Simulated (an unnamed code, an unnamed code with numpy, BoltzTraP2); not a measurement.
# WN2: band edges, effective masses and transport, part 2 of 2

How do electrons and holes move in WN2? Find the band edges, their curvature and the transport coefficients against doping.

unnamed code; DFT LDA, scalar-relativistic, plane waves, PAW.

So far. Step 6 (Band mesh and path): On this path the gap is indirect, 1.26 eV, with the valence top at H and the conduction bottom between H and A. The least direct gap is 1.55 eV. Step 9 (Curvature at the band edges): The refined gap is 1.225 eV, 34 meV under the value on the ground-state mesh, which misses an extremum. Spin–orbit coupling is left out, and with these heavy atoms it can move the edges and change the masses.

## Step 10: Boltzmann transport at constant relaxation time

The bands are interpolated by star functions and summed on a fine mesh. With rigid bands and one relaxation time τ, the Seebeck coefficient is free of τ and the conductivities scale with it.

This step: DFT LDA, scalar-relativistic, plane waves, PAW (unnamed code with numpy post-processing).

Numbers from this step:

- hole density-of-states mass at 300 K: 0.685 m_e, all valleys
- electron density-of-states mass at 300 K: 2.58 m_e, all valleys; rough where light
- gap used: 1.225 eV

Rigid bands, constant relaxation time; rows that the mesh does not resolve are left out; y agrees with x. Transport, by row, the first 40 of 48 rows:

```tsv
T (K)	doping (cm^-3, + holes)	mu - E_VBM (eV)	S x (uV/K)	S z (uV/K)	sigma/tau x (1/(Ω m s))	sigma/tau z (1/(Ω m s))	kappa_e/tau x (W/(m K s))	kappa_e/tau z (W/(m K s))	S² sigma/tau x (W/(m K² s))	S² sigma/tau z (W/(m K² s))	R_H, B along z (cm³/C)	Lorenz number (1e-8 V²/K²)	conductivity mass (m_e)	minority/majority carriers	mean S with tau ~ 1/DOS (uV/K)
300	-1.00e21	1.337	-94.1	-103.4	4.52e19	3.92e19	2.99e14	2.45e14	4.00e11	4.19e11	-0.00735	2.17	0.653	5.00e-25	-62.6
300	-3.00e20	1.271	-160.3	-191.6	1.49e19	1.08e19	9.30e13	6.39e13	3.84e11	3.97e11	-0.0231	2.05	0.624	2.10e-23	-114.6
300	-1.00e20	1.231	-238.1	-282.7	5.28e18	3.31e18	3.15e13	1.99e13	2.99e11	2.65e11	-0.0664	1.99	0.609	3.00e-22	-184
300	-3.00e19	1.195	-334.9	-385	1.63e18	9.50e17	9.46e12	5.80e12	1.82e11	1.41e11	-0.217	1.96	0.603	4.00e-21	-277.5
300	-1.00e19	1.165	-427.4	-479.2	5.46e17	3.12e17	3.15e12	1.92e12	9.98e10	7.17e10	-0.646	1.95	0.602	3.80e-20	-369.1
300	-3.00e18	1.134	-530.4	-582.8	1.64e17	9.32e16	9.46e11	5.74e11	4.62e10	3.16e10	-2.15	1.95	0.601	4.30e-19	-471.8
300	-1.00e18	1.105	-624.9	-677.4	5.48e16	3.10e16	3.15e11	1.91e11	2.14e10	1.42e10	-6.44	1.95	0.601	3.90e-18	-566.2
300	-1.00e17	1.046	-823.2	-875.8	5.48e15	3.10e15	3.15e10	1.91e10	3.72e9	2.38e9	-64.4	1.95	0.601	3.90e-16	-764.4
300	1.00e17	0.1281	642.3	639.9	5.69e15	8.34e15	3.16e10	4.54e10	2.35e9	3.42e9	62.3	1.84	0.429	3.90e-16	595.1
300	1.00e18	0.068	444.4	442	5.69e16	8.34e16	3.17e11	4.55e11	1.12e10	1.63e10	6.23	1.84	0.429	3.80e-18	397.4
300	3.00e18	0.0383	350.9	348.4	1.70e17	2.50e17	9.57e11	1.37e12	2.10e10	3.03e10	2.08	1.85	0.429	4.00e-19	304.4
300	1.00e19	0.0028	250.9	248.3	5.67e17	8.29e17	3.24e12	4.66e12	3.57e10	5.11e10	0.624	1.89	0.43	3.00e-20	206.2
300	3.00e19	-0.0378	166.2	163.6	1.70e18	2.46e18	1.01e13	1.45e13	4.69e10	6.58e10	0.208	1.98	0.433	2.10e-21	125.7
300	1.00e20	-0.1079	90.3	88.4	5.56e18	7.91e18	3.62e13	5.13e13	4.53e10	6.18e10	0.0624	2.17	0.444	4.20e-23	59.2
300	3.00e20	-0.2265	46	45	1.57e19	2.18e19	1.10e14	1.53e14	3.33e10	4.42e10	0.0208	2.34	0.476	1.40e-25	25.2
300	1.00e21	-0.4697	21.8	21.7	4.43e19	6.04e19	3.20e14	4.37e14	2.10e10	2.85e10	0.00617	2.41	0.567	3.50e-30	6.3
600	-1.00e21	1.314	-161	-167.8	4.37e19	3.79e19	5.19e14	4.16e14	1.13e12	1.07e12	-0.00713	1.93	0.675	3.80e-13	-116.4
600	-3.00e20	1.226	-249.2	-265.7	1.37e19	1.12e19	1.58e14	1.18e14	8.53e11	7.88e11	-0.0236	1.87	0.656	6.80e-12	-197
600	-1.00e20	1.162	-338.1	-359.1	4.67e18	3.67e18	5.31e13	3.85e13	5.34e11	4.73e11	-0.0703	1.85	0.65	7.10e-11	-282.7
600	-3.00e19	1.097	-439.6	-462.5	1.41e18	1.09e18	1.60e13	1.15e13	2.73e11	2.34e11	-0.233	1.85	0.647	8.40e-10	-382.9
600	-1.00e19	1.039	-533.7	-557.1	4.72e17	3.64e17	5.33e12	3.81e12	1.34e11	1.13e11	-0.699	1.84	0.646	7.60e-9	-476.6
600	-3.00e18	0.9769	-637.2	-660.8	1.42e17	1.09e17	1.60e12	1.14e12	5.76e10	4.76e10	-2.33	1.84	0.646	8.50e-8	-580
600	-1.00e18	0.92	-731.8	-755.4	4.73e16	3.63e16	5.33e11	3.81e11	2.53e10	2.07e10	-6.99	1.84	0.646	7.70e-7	-674.5
600	-1.00e17	0.8009	-929.9	-953.4	4.73e15	3.63e15	5.49e10	4.03e10	4.09e9	3.30e9	-69.9	1.91	0.646	7.70e-5	-870.2
600	1.00e17	0.3111	732.6	729.6	5.54e15	7.94e15	6.20e10	8.65e10	2.97e9	4.23e9	62.4	1.84	0.444	7.70e-5	682.2
600	1.00e18	0.1917	534.5	531.4	5.54e16	7.94e16	6.07e11	8.56e11	1.58e10	2.24e10	6.25	1.81	0.445	7.60e-7	484.1
600	3.00e18	0.134	440.3	437.1	1.66e17	2.38e17	1.82e12	2.57e12	3.22e10	4.55e10	2.08	1.82	0.445	8.30e-8	390
600	1.00e19	0.0687	337.9	334.8	5.53e17	7.90e17	6.11e12	8.61e12	6.31e10	8.86e10	0.625	1.83	0.446	7.10e-9	288.3
600	3.00e19	0.0034	246.9	244	1.65e18	2.35e18	1.86e13	2.62e13	1.01e11	1.40e11	0.208	1.87	0.449	6.70e-10	199.1
600	1.00e20	-0.0873	155.3	152.8	5.41e18	7.62e18	6.43e13	9.00e13	1.30e11	1.78e11	0.0625	1.97	0.458	3.50e-11	112.3
600	3.00e20	-0.2158	88.5	86.8	1.54e19	2.13e19	1.99e14	2.76e14	1.21e11	1.61e11	0.0208	2.16	0.487	9.60e-13	52.5
600	1.00e21	-0.4626	43.5	43.6	4.37e19	5.96e19	6.13e14	8.42e14	8.28e10	1.13e11	0.00618	2.35	0.575	2.40e-15	13.7
900	-1.00e21	1.276	-206.6	-208.7	4.16e19	3.60e19	6.81e14	5.35e14	1.78e12	1.57e12	-0.00678	1.77	0.709	5.60e-9	-157
900	-3.00e20	1.163	-302.4	-309.2	1.29e19	1.09e19	2.06e14	1.57e14	1.18e12	1.04e12	-0.0229	1.73	0.693	8.00e-8	-248.7
900	-1.00e20	1.072	-394.4	-403	4.33e18	3.62e18	6.91e13	5.20e13	6.74e11	5.88e11	-0.069	1.72	0.688	7.70e-7	-339.1
900	-3.00e19	0.9763	-497.1	-506.5	1.30e18	1.08e18	2.08e13	1.56e13	3.22e11	2.78e11	-0.23	1.72	0.687	8.80e-6	-441.1
900	-1.00e19	0.8905	-591.4	-600.8	4.36e17	3.62e17	7.05e12	5.36e12	1.52e11	1.30e11	-0.69	1.75	0.686	8.00e-5	-533.4
900	-3.00e18	0.797	-693.2	-701.4	1.31e17	1.09e17	2.49e12	2.14e12	6.29e10	5.35e10	-2.29	2.14	0.685	8.90e-4	-615.4
900	-1.00e18	0.7123	-771.9	-769.6	4.43e16	3.70e16	1.93e12	2.26e12	2.64e10	2.19e10	-6.64	5.4	0.678	0.0079	-543.7
900	-1.00e17	0.5659	-418.9	-208.1	9.46e15	9.49e15	5.87e12	6.87e12	1.66e9	4.11e8	-11.8	72.8	-	0.34	530.1
```

Mean of the diagonal. Seebeck coefficient against p-type doping:

```tsv
p-type doping (cm^-3)	300 K (μV/K)	600 K (μV/K)	900 K (μV/K)
1.0e17	642	732	401
1.0e18	444	534	576
3.0e18	350	439	491
1.0e19	250	337	389
3.0e19	165	246	297
1.0e20	89.7	154	200
3.0e20	45.6	87.9	124
1.0e21	21.7	43.6	65.9
```

The density of states by energy, zero at the valence-band maximum; read off at these points:

```tsv
energy (eV)	density of states (states/eV/cell)
-1.4	1.000
-1.2	0.695
-1.0	0.398
-0.8	0.217
-0.6	0.131
-0.4	0.085
-0.2	0.053
0.0	0.004
0.2	0
0.4	0
0.6	0
0.8	0
1.0	0
1.2	0
1.4	0.544
1.6	0.958
1.8	1.18
2.0	1.50
2.2	2.19
2.4	2.01
2.6	1.76
```

The hot, lightly doped rows show conduction by both carriers. Its onset is set by the gap, which a semilocal level does not get right.

Settings: bands on 24×24×14 points, 3017 star functions (5 a point), sums on 132×132×88; no shift of the gap.

The thermal density-of-states mass of electrons, 2.6 mₑ, agrees with 2.4 mₑ from the curvature and the valley count.

## Step 11: BoltzTraP2

A public code on the same bands checks the own sums.

This step: DFT LDA, scalar-relativistic, plane waves, PAW; rigid bands, constant relaxation time (BoltzTraP2 26.3.1).

Started as:

```sh
$ btp2 -vv -n 2 interpolate -m 10 -e -0.1 -E 0.1 boltztrap.boltztrap
$ btp2 -vv -n 2 integrate interpolation.bt2 200:900:200
```

Elapsed: 8.1 s, on 2 threads of Arm Neoverse V2, shared host; peak memory 0.63 GiB; 9.4 s of CPU time.

Resolved: 1.6 or more steps of the interpolation mesh to the thermal or Fermi wavevector, and some 400 points in the thermal shell; interpolated between the rows of .condtens and .halltens to the stated doping; y agrees with x. Transport, by row, the first 40 of 48 rows:

```tsv
T (K)	doping (cm^-3, + holes)	mu - E_VBM (eV)	S x (uV/K)	S z (uV/K)	sigma/tau x (1/(Ω m s))	sigma/tau z (1/(Ω m s))	kappa_e/tau x (W/(m K s))	kappa_e/tau z (W/(m K s))	R_H xyz, B along z (cm³/C)	resolved by the mesh
200	-1.00e21	1.341	-63.8	-74.4	4.57e19	3.90e19	2.08e14	1.79e14	-0.00734	no
200	-3.00e20	1.28	-114.8	-151.1	1.56e19	1.06e19	6.66e13	4.33e13	-0.0225	no
200	-1.00e20	1.247	-184.2	-235.3	5.69e18	3.04e18	2.26e13	1.33e13	-0.0627	no
200	-3.00e19	1.22	-277	-333.6	1.76e18	8.32e17	6.74e12	3.82e12	-0.203	no
200	-1.00e19	1.199	-368.3	-426.7	5.92e17	2.68e17	2.24e12	1.25e12	-0.605	no
200	-1.00e18	1.158	-565	-624.4	5.93e16	2.63e16	2.24e11	1.23e11	-6.03	no
200	1.00e18	0.0337	404.9	392.7	5.36e16	8.14e16	2.06e11	3.38e11	6.64	no
200	1.00e19	-0.014	210.7	206.7	5.80e17	8.50e17	2.17e12	3.17e12	0.612	no
200	3.00e19	-0.0471	126.3	123.7	1.79e18	2.54e18	7.02e12	1.06e13	0.198	no
200	1.00e20	-0.1109	58.3	51.5	5.52e18	8.02e18	2.58e13	3.62e13	0.0633	no
200	3.00e20	-0.229	32.6	33.4	1.65e19	2.19e19	7.19e13	1.08e14	0.0199	no
200	1.00e21	-0.4706	15.3	19	4.27e19	5.94e19	2.28e14	2.98e14	0.00642	yes
400	-1.00e21	1.331	-119.6	-128.6	4.48e19	3.88e19	3.80e14	3.09e14	-0.0073	yes
400	-3.00e20	1.259	-196.2	-221.3	1.45e19	1.11e19	1.17e14	8.41e13	-0.0235	yes
400	-1.00e20	1.211	-279.9	-313.7	5.02e18	3.55e18	3.92e13	2.67e13	-0.0686	yes
400	-3.00e19	1.166	-379.3	-416.7	1.53e18	1.04e18	1.18e13	7.87e12	-0.226	yes
400	-1.00e19	1.127	-472.6	-511.2	5.12e17	3.45e17	3.93e12	2.61e12	-0.675	yes
400	-1.00e18	1.047	-670.4	-709.5	5.14e16	3.44e16	3.92e11	2.59e11	-6.74	yes
400	1.00e18	0.1051	484.2	480.9	5.69e16	8.24e16	4.04e11	5.88e11	6.19	yes
400	1.00e19	0.0208	287.6	285.3	5.72e17	8.24e17	4.13e12	5.95e12	0.614	yes
400	3.00e19	-0.0275	197.7	196.2	1.72e18	2.45e18	1.29e13	1.84e13	0.204	yes
400	1.00e20	-0.1029	113.6	111.8	5.51e18	7.82e18	4.67e13	6.58e13	0.0626	no
400	3.00e20	-0.2241	61.5	60	1.58e19	2.19e19	1.41e14	1.98e14	0.0207	yes
400	1.00e21	-0.4674	28.9	29.1	4.40e19	5.98e19	4.23e14	5.75e14	0.00618	yes
600	-1.00e21	1.314	-161.2	-167.7	4.37e19	3.80e19	5.19e14	4.17e14	-0.00713	yes
600	-3.00e20	1.227	-249.5	-265.3	1.37e19	1.12e19	1.58e14	1.19e14	-0.0236	yes
600	-1.00e20	1.162	-338.4	-358.6	4.67e18	3.69e18	5.30e13	3.88e13	-0.0703	yes
600	-3.00e19	1.097	-440	-461.9	1.41e18	1.10e18	1.59e13	1.15e13	-0.233	yes
600	-1.00e19	1.04	-534	-556.4	4.72e17	3.66e17	5.31e12	3.83e12	-0.699	yes
600	-1.00e18	0.9202	-732.1	-754.7	4.73e16	3.66e16	5.29e11	3.81e11	-6.99	yes
600	1.00e18	0.1909	534.8	532.2	5.59e16	7.98e16	6.03e11	8.51e11	6.19	yes
600	1.00e19	0.0679	337.8	335.4	5.58e17	7.96e17	6.10e12	8.59e12	0.619	yes
600	3.00e19	0.0028	246.4	244.3	1.66e18	2.37e18	1.87e13	2.62e13	0.207	yes
600	1.00e20	-0.0877	155.1	152.9	5.42e18	7.64e18	6.49e13	9.05e13	0.0625	yes
600	3.00e20	-0.2159	89	87.1	1.54e19	2.14e19	1.99e14	2.76e14	0.0208	yes
600	1.00e21	-0.4622	43.1	43.2	4.36e19	5.93e19	6.11e14	8.42e14	0.00619	yes
800	-1.00e21	1.29	-193.3	-196.6	4.24e19	3.68e19	6.31e14	5.01e14	-0.0069	yes
800	-3.00e20	1.186	-287.3	-296.3	1.31e19	1.10e19	1.92e14	1.47e14	-0.0232	yes
800	-1.00e20	1.104	-378.7	-390	4.44e18	3.67e18	6.42e13	4.83e13	-0.0697	yes
800	-3.00e19	1.019	-481.2	-493.4	1.34e18	1.10e18	1.93e13	1.44e13	-0.232	yes
```

Where its mesh resolves the carriers it lies within 1 µV/K of the own sums, in the mean over directions.

## Step 12: Summary of results

```yaml
gap: 1.225 eV, indirect
valence_band_maximum: H
conduction_band_minimum: k = (0.27, 0.27, -0.5)
electron_masses_m: 0.285, 0.677, 2
electron_valleys: 6
hole_masses_m: 0.321, 0.489, 0.489
hole_valleys: 2
seebeck_coefficient_at_300_k_n_type_1e19_cm_minus3_x_y_z: -427, -427, -479 µV/K
seebeck_coefficient_at_300_k_p_type_1e19_cm_minus3_x_y_z: 251, 251, 248 µV/K
```

**Reading.** WN2 has an indirect gap of 1.23 eV at this level, from H to k = (0.27, 0.27, -0.5), with conductivity masses of 0.55 mₑ (from the curvature) for electrons and 0.42 mₑ for holes. The conduction valley is strongly anisotropic: its heaviest mass is 7.0 times its lightest. A second conduction valley lies only 0.036 eV higher, within a few kT at 300 K, so it holds a share of the electrons that grows with its mass, and the mass of the lowest valley alone does not describe them. At 1e20 cm⁻³ and 300 K the power factor over τ is larger for electrons, by a factor of 5.7; equal relaxation times are assumed, which favours heavy bands. At low doping and high temperature, carriers excited across this gap cut the Seebeck coefficient and raise the Lorenz number. BoltzTraP2 and the finer own interpolation differ by 0 µV/K in the median over 12 shared points, 0 at most. Between 1e17 and 1e18 cm⁻³ the Seebeck coefficient of holes falls by 198 µV/K, the (k/e) ln 10 = 198 µV/K a decade of a non-degenerate gas. The Lorenz number goes from 1.84 there (1.86 for one parabolic band at constant τ) to 2.41 at 1e21 cm⁻³, near the degenerate limit of 2.44, in 1e-8 V²/K². The order of the valleys is fragile: by their volume potentials in LDA the Γ valley drops below the k = (0.27, 0.27, -0.5) valley at a volume change of about -1.1 %. Semilocal functionals usually give gaps that are too small, and light masses that are too light along with them. Spin–orbit coupling is left out, which can shift and split bands of the heavier elements.

[Launcher and loader lines and one remark on files are left out of these logs.]

[Logs are printed without paths, hosts, clocks, repeated set-up lines and the standing remarks that a program may print on its own settings, such as how far it seeks lower states.]

[Hosts, paths, dates, database ids (printed as entryN), source tags and the programs' standing remarks are cut or masked in the printed files.]
